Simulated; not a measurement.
# MnS: which magnetic order is lowest, part 2 of 2

Wanted: the moments of MnS and the energy of each order that was tried.

Plane-wave spin-polarised DFT; first run at PBEsol with U = 4 eV on Mn d; each input names its own settings.

So far, largest site moment (μB): step 2 (run 1 (ferro +)) 4.49; step 3 (run 2 (antiferro q=(0,1/2,1/2) +−)) 4.47; step 4 (start 3: antiferro q=(0,0,1/2) +−) 4.41.

The database entry behind the starting cell differs from later determinations by our own check (an axis about 0.2 % short against later determinations), so it need not match the best structure at ambient conditions.

**5. Run 4 (antiferro q=(0,1/2,1/2) +−)**

Level of this step: PBEsol with U = 4 eV on Mn d; plane-wave spin-polarised DFT, collinear, default PAW files, self-consistent single point.

The density is converged from the given moments; the state reached depends on that start.

An open shell under U can end in several orbital states, so this order is run again from the occupation matrices of the lowest run so far.

input.yaml reads:

```yaml
crystal:
  lattice:
    - [0.0, 2.6045, 2.6045]
    - [5.209, 0.0, 5.209]
    - [5.209, 2.6045, 2.6045]
  atoms:
    - { symbol: Mn, position: [0.0, 0.0, 0.0], spin: 4.5 }
    - { symbol: Mn, position: [0.0, 0.5, 0.0], spin: -4.5 }
    - { symbol: S, position: [0.5, 0.0, 0.5] }
    - { symbol: S, position: [0.5, 0.5, 0.5] }
magnetization:
  spin_polarized: true
kpoints:
  mp_grid: { grid: [10, 5, 10] }
hamiltonian:
  xc: pbesol
  hubbard:
    occupation_matrices:
      a0_more:
        matrix:
          - [0.9897, 0.0002, 0.0002, 0.0, -0.0004]
          - [0.0002, 0.9967, 0.0, 0.0003, 0.0]
          - [0.0002, 0.0, 0.9967, -0.0003, 0.0]
          - [0.0, 0.0003, -0.0003, 0.9897, 0.0]
          - [-0.0004, 0.0, 0.0, 0.0, 0.9967]
      a0_less:
        matrix:
          - [0.121, -0.0006, -0.0006, 0.0, 0.0011]
          - [-0.0006, 0.0261, 0.0, -0.001, 0.0]
          - [-0.0006, 0.0, 0.0261, 0.001, 0.0]
          - [0.0, -0.001, 0.001, 0.121, 0.0]
          - [0.0011, 0.0, 0.0, 0.0, 0.0261]
    sites:
      - { site: 0, l: d, u_eff: 4.0, starting_ns: [{ spin: up, occupation_matrix: a0_more }, { spin: down, occupation_matrix: a0_less }] }
      - { site: 1, l: d, u_eff: 4.0, starting_ns: [{ spin: up, occupation_matrix: a0_less }, { spin: down, occupation_matrix: a0_more }] }
scf:
  occupations: { method: fermi_dirac, width: 0.1 }
  lower_state_search: "off"
checkpoint:
  write: ground.run
  compress: false
  write_wavefunctions: false
  write_every: 100000
```

Launch:

```sh
$ dft run input.yaml --threads 4 --pin off --max-ram 8192MiB --backend cpu --events-out ev --progress --plain --runs-dir out
```

Numbers of over 12 decimals in the logs are rounded to 6 here.

What it wrote:

```text
[...]
Crystal: 4 atoms, lattice volume = 70.670 Å³
Basis set: ecut = 420 eV, 1393 PW (Γ)
Bands: 31, of which v1, the nominal top of the filled ones, is band 21 counted from 1 (20 counted from 0)
Symmetry: 2 space group operations
k-points: 252 of 500
[...]
Starting moments: Σ|m| = 9 μB on 2 of 4 sites
[...]
Free energy (F): -9507.329326 eV
[...]
Internal energy: -9507.328946 eV  (E = F + TS)
E sigma→0 (E₀):  -9507.329136 eV
Entropy (-TS):   -0.000380 eV (-0.095 meV/atom)
Fermi energy:    10.579679 eV
[...]
--- Specified on-site occupations, and those of the state reported ---
  electrons in the specified blocks: 10.5796 specified, 10.5226 found
[...]
Occupation matrices written to <dir>
[key lines of the parts left out:]
SCF converged after 11 iterations
Magnetization: 0.0000 μB (21.0000 up, 21.0000 down)
```

It took 20 s on 4 threads of Arm Neoverse N1, shared host; peak memory 1 GiB; 76 s of CPU time.

The run ends antiferromagnetic, with moments up to 4.47 μB, 8.66 meV an atom below the first run in free energy.

It ends on the same state as the earlier run of this order.

**6. Start 5: ferro +**

An open shell under U can end in several orbital states, so this order is run again from the occupation matrices of the lowest run so far.

Edit input.yaml of step 5 so:

```diff
@@ -3,8 +3,6 @@
     - [0.0, 2.6045, 2.6045]
-    - [5.209, 0.0, 5.209]
-    - [5.209, 2.6045, 2.6045]
+    - [2.6045, 0.0, 2.6045]
+    - [2.6045, 2.6045, 0.0]
   atoms:
     - { symbol: Mn, position: [0.0, 0.0, 0.0], spin: 4.5 }
-    - { symbol: Mn, position: [0.0, 0.5, 0.0], spin: -4.5 }
-    - { symbol: S, position: [0.5, 0.0, 0.5] }
     - { symbol: S, position: [0.5, 0.5, 0.5] }
@@ -13,3 +11,3 @@
 kpoints:
-  mp_grid: { grid: [10, 5, 10] }
+  mp_grid: { grid: [10, 10, 10] }
 hamiltonian:
@@ -34,3 +32,2 @@
       - { site: 0, l: d, u_eff: 4.0, starting_ns: [{ spin: up, occupation_matrix: a0_more }, { spin: down, occupation_matrix: a0_less }] }
-      - { site: 1, l: d, u_eff: 4.0, starting_ns: [{ spin: up, occupation_matrix: a0_less }, { spin: down, occupation_matrix: a0_more }] }
 scf:
```

What it wrote:

```text
[...]
Crystal: 2 atoms, lattice volume = 35.335 Å³
Basis set: ecut = 420 eV, 701 PW (Γ)
Bands: 17, of which v1, the nominal top of the filled ones, is band 11 counted from 1 (10 counted from 0)
Symmetry: 4 space group operations
k-points: 282 of 1000
[...]
Starting moments: Σ|m| = 4.5 μB on 1 of 2 sites
[...]
Free energy (F): -4753.647334 eV
[...]
Internal energy: -4753.646897 eV  (E = F + TS)
E sigma→0 (E₀):  -4753.647116 eV
Entropy (-TS):   -0.000437 eV (-0.219 meV/atom)
Fermi energy:    10.570902 eV
[...]
--- Specified on-site occupations, and those of the state reported ---
  electrons in the specified blocks: 5.2898 specified, 5.2556 found
[...]
Occupation matrices written to <dir>
[key lines of the parts left out:]
SCF converged after 10 iterations
Magnetization: 4.9996 μB (12.9998 up, 8.0002 down)
```

Elapsed: 11 s, on 4 threads; peak memory 0.56 GiB; 40 s of CPU time.

The run ends ferromagnetic, with moments up to 4.49 μB.

It ends on the same state as the earlier run of this order.

**7. The states side by side**

Lowest of the starts tried; no proof of the ground state. Ranking, by row:

```tsv
typed order	final state	order kept	energy over the lowest (meV an atom)	energy (meV a magnetic atom)	largest moment (μB)	net moment (μB a cell)	atoms
antiferro q=(0,0,1/2) +-	antiferromagnetic	yes	0	0	4.408	0	4
antiferro q=(0,1/2,1/2) +-	antiferromagnetic	yes	17.89	35.78	4.468	0	4
ferro +	ferromagnetic	yes	26.55	53.11	4.491	5	2
```

**8. Check by the couplings**

Couplings from a run on the lowest state (constrained moments), the nearest shells, then any above a tenth of the largest J:

```tsv
pair	distance (Å)	mean J (meV)	range within the shell (meV)
Mn–Mn	3.68	-0.644	0.040
Mn–Mn	5.21	-2.18	0
Mn–Mn	6.38	-0.104	0.024
Mn–Mn	7.37	-0.230	0.013
Mn–Mn	8.24	-0.0946	0
Mn–Mn	9.02	-0.0226	0
Mn–Mn	9.75	9.0e-4	0
Mn–Mn	10.42	0.0198	0
```

With E = −Σ J e·e over ordered pairs, summed pair by pair out to 11.05 Å, the orders cost (meV a magnetic atom):

```tsv
typed order	self-consistent	from the couplings
antiferro q=(0,0,1/2) +-	0.0	0.0
antiferro q=(0,1/2,1/2) +-	35.8	22.4
ferro +	53.1	39.2
```

**9. Summary of results**

```json
{
 "lowest state found": "antiferromagnetic (typed antiferro q=(0,0,1/2) +−)",
 "largest site moment in that state": "4.41 μB",
 "net moment a cell in that state": "0 μB",
 "next state": "antiferromagnetic, 35.8 meV a magnetic atom higher"
}
```

Of the runs that finished, the antiferromagnetic state from the start «antiferro q=(0,0,1/2) +−» lies lowest, with moments up to 4.41 μB, 36 meV a magnetic atom below the next, another antiferromagnetic state. The moments on Mn change by no more than 2 % between the orders, so they keep their size. The couplings rank the orders as the self-consistent runs do; the largest miss is 13.9 meV, on an order at 53.1 meV.

To bear in mind: Only 3 distinct end states were reached, which is no proof of the ground state: further patterns and wavevectors are not in the ranking. The cell is a database entry; whether it is the phase that this substance takes at low temperature was not checked, so the results belong to this structure alone. The program's own search for lower states was off in the run that this rests on.

[Logs and program files are shortened in this print: banners, set-up blocks, solver, clock and traceback lines can be left out without a mark of their own.]

[Logs are printed without paths, hosts, clocks, repeated set-up lines and the standing remarks that a program may print on its own settings, such as how far it seeks lower states.]

[Hosts, paths, dates, database ids (printed as entryN), source tags and the programs' standing remarks are cut or masked in the printed files.]

[Where a cell is said to come from a database of computed structures, the database is the Materials Project.]
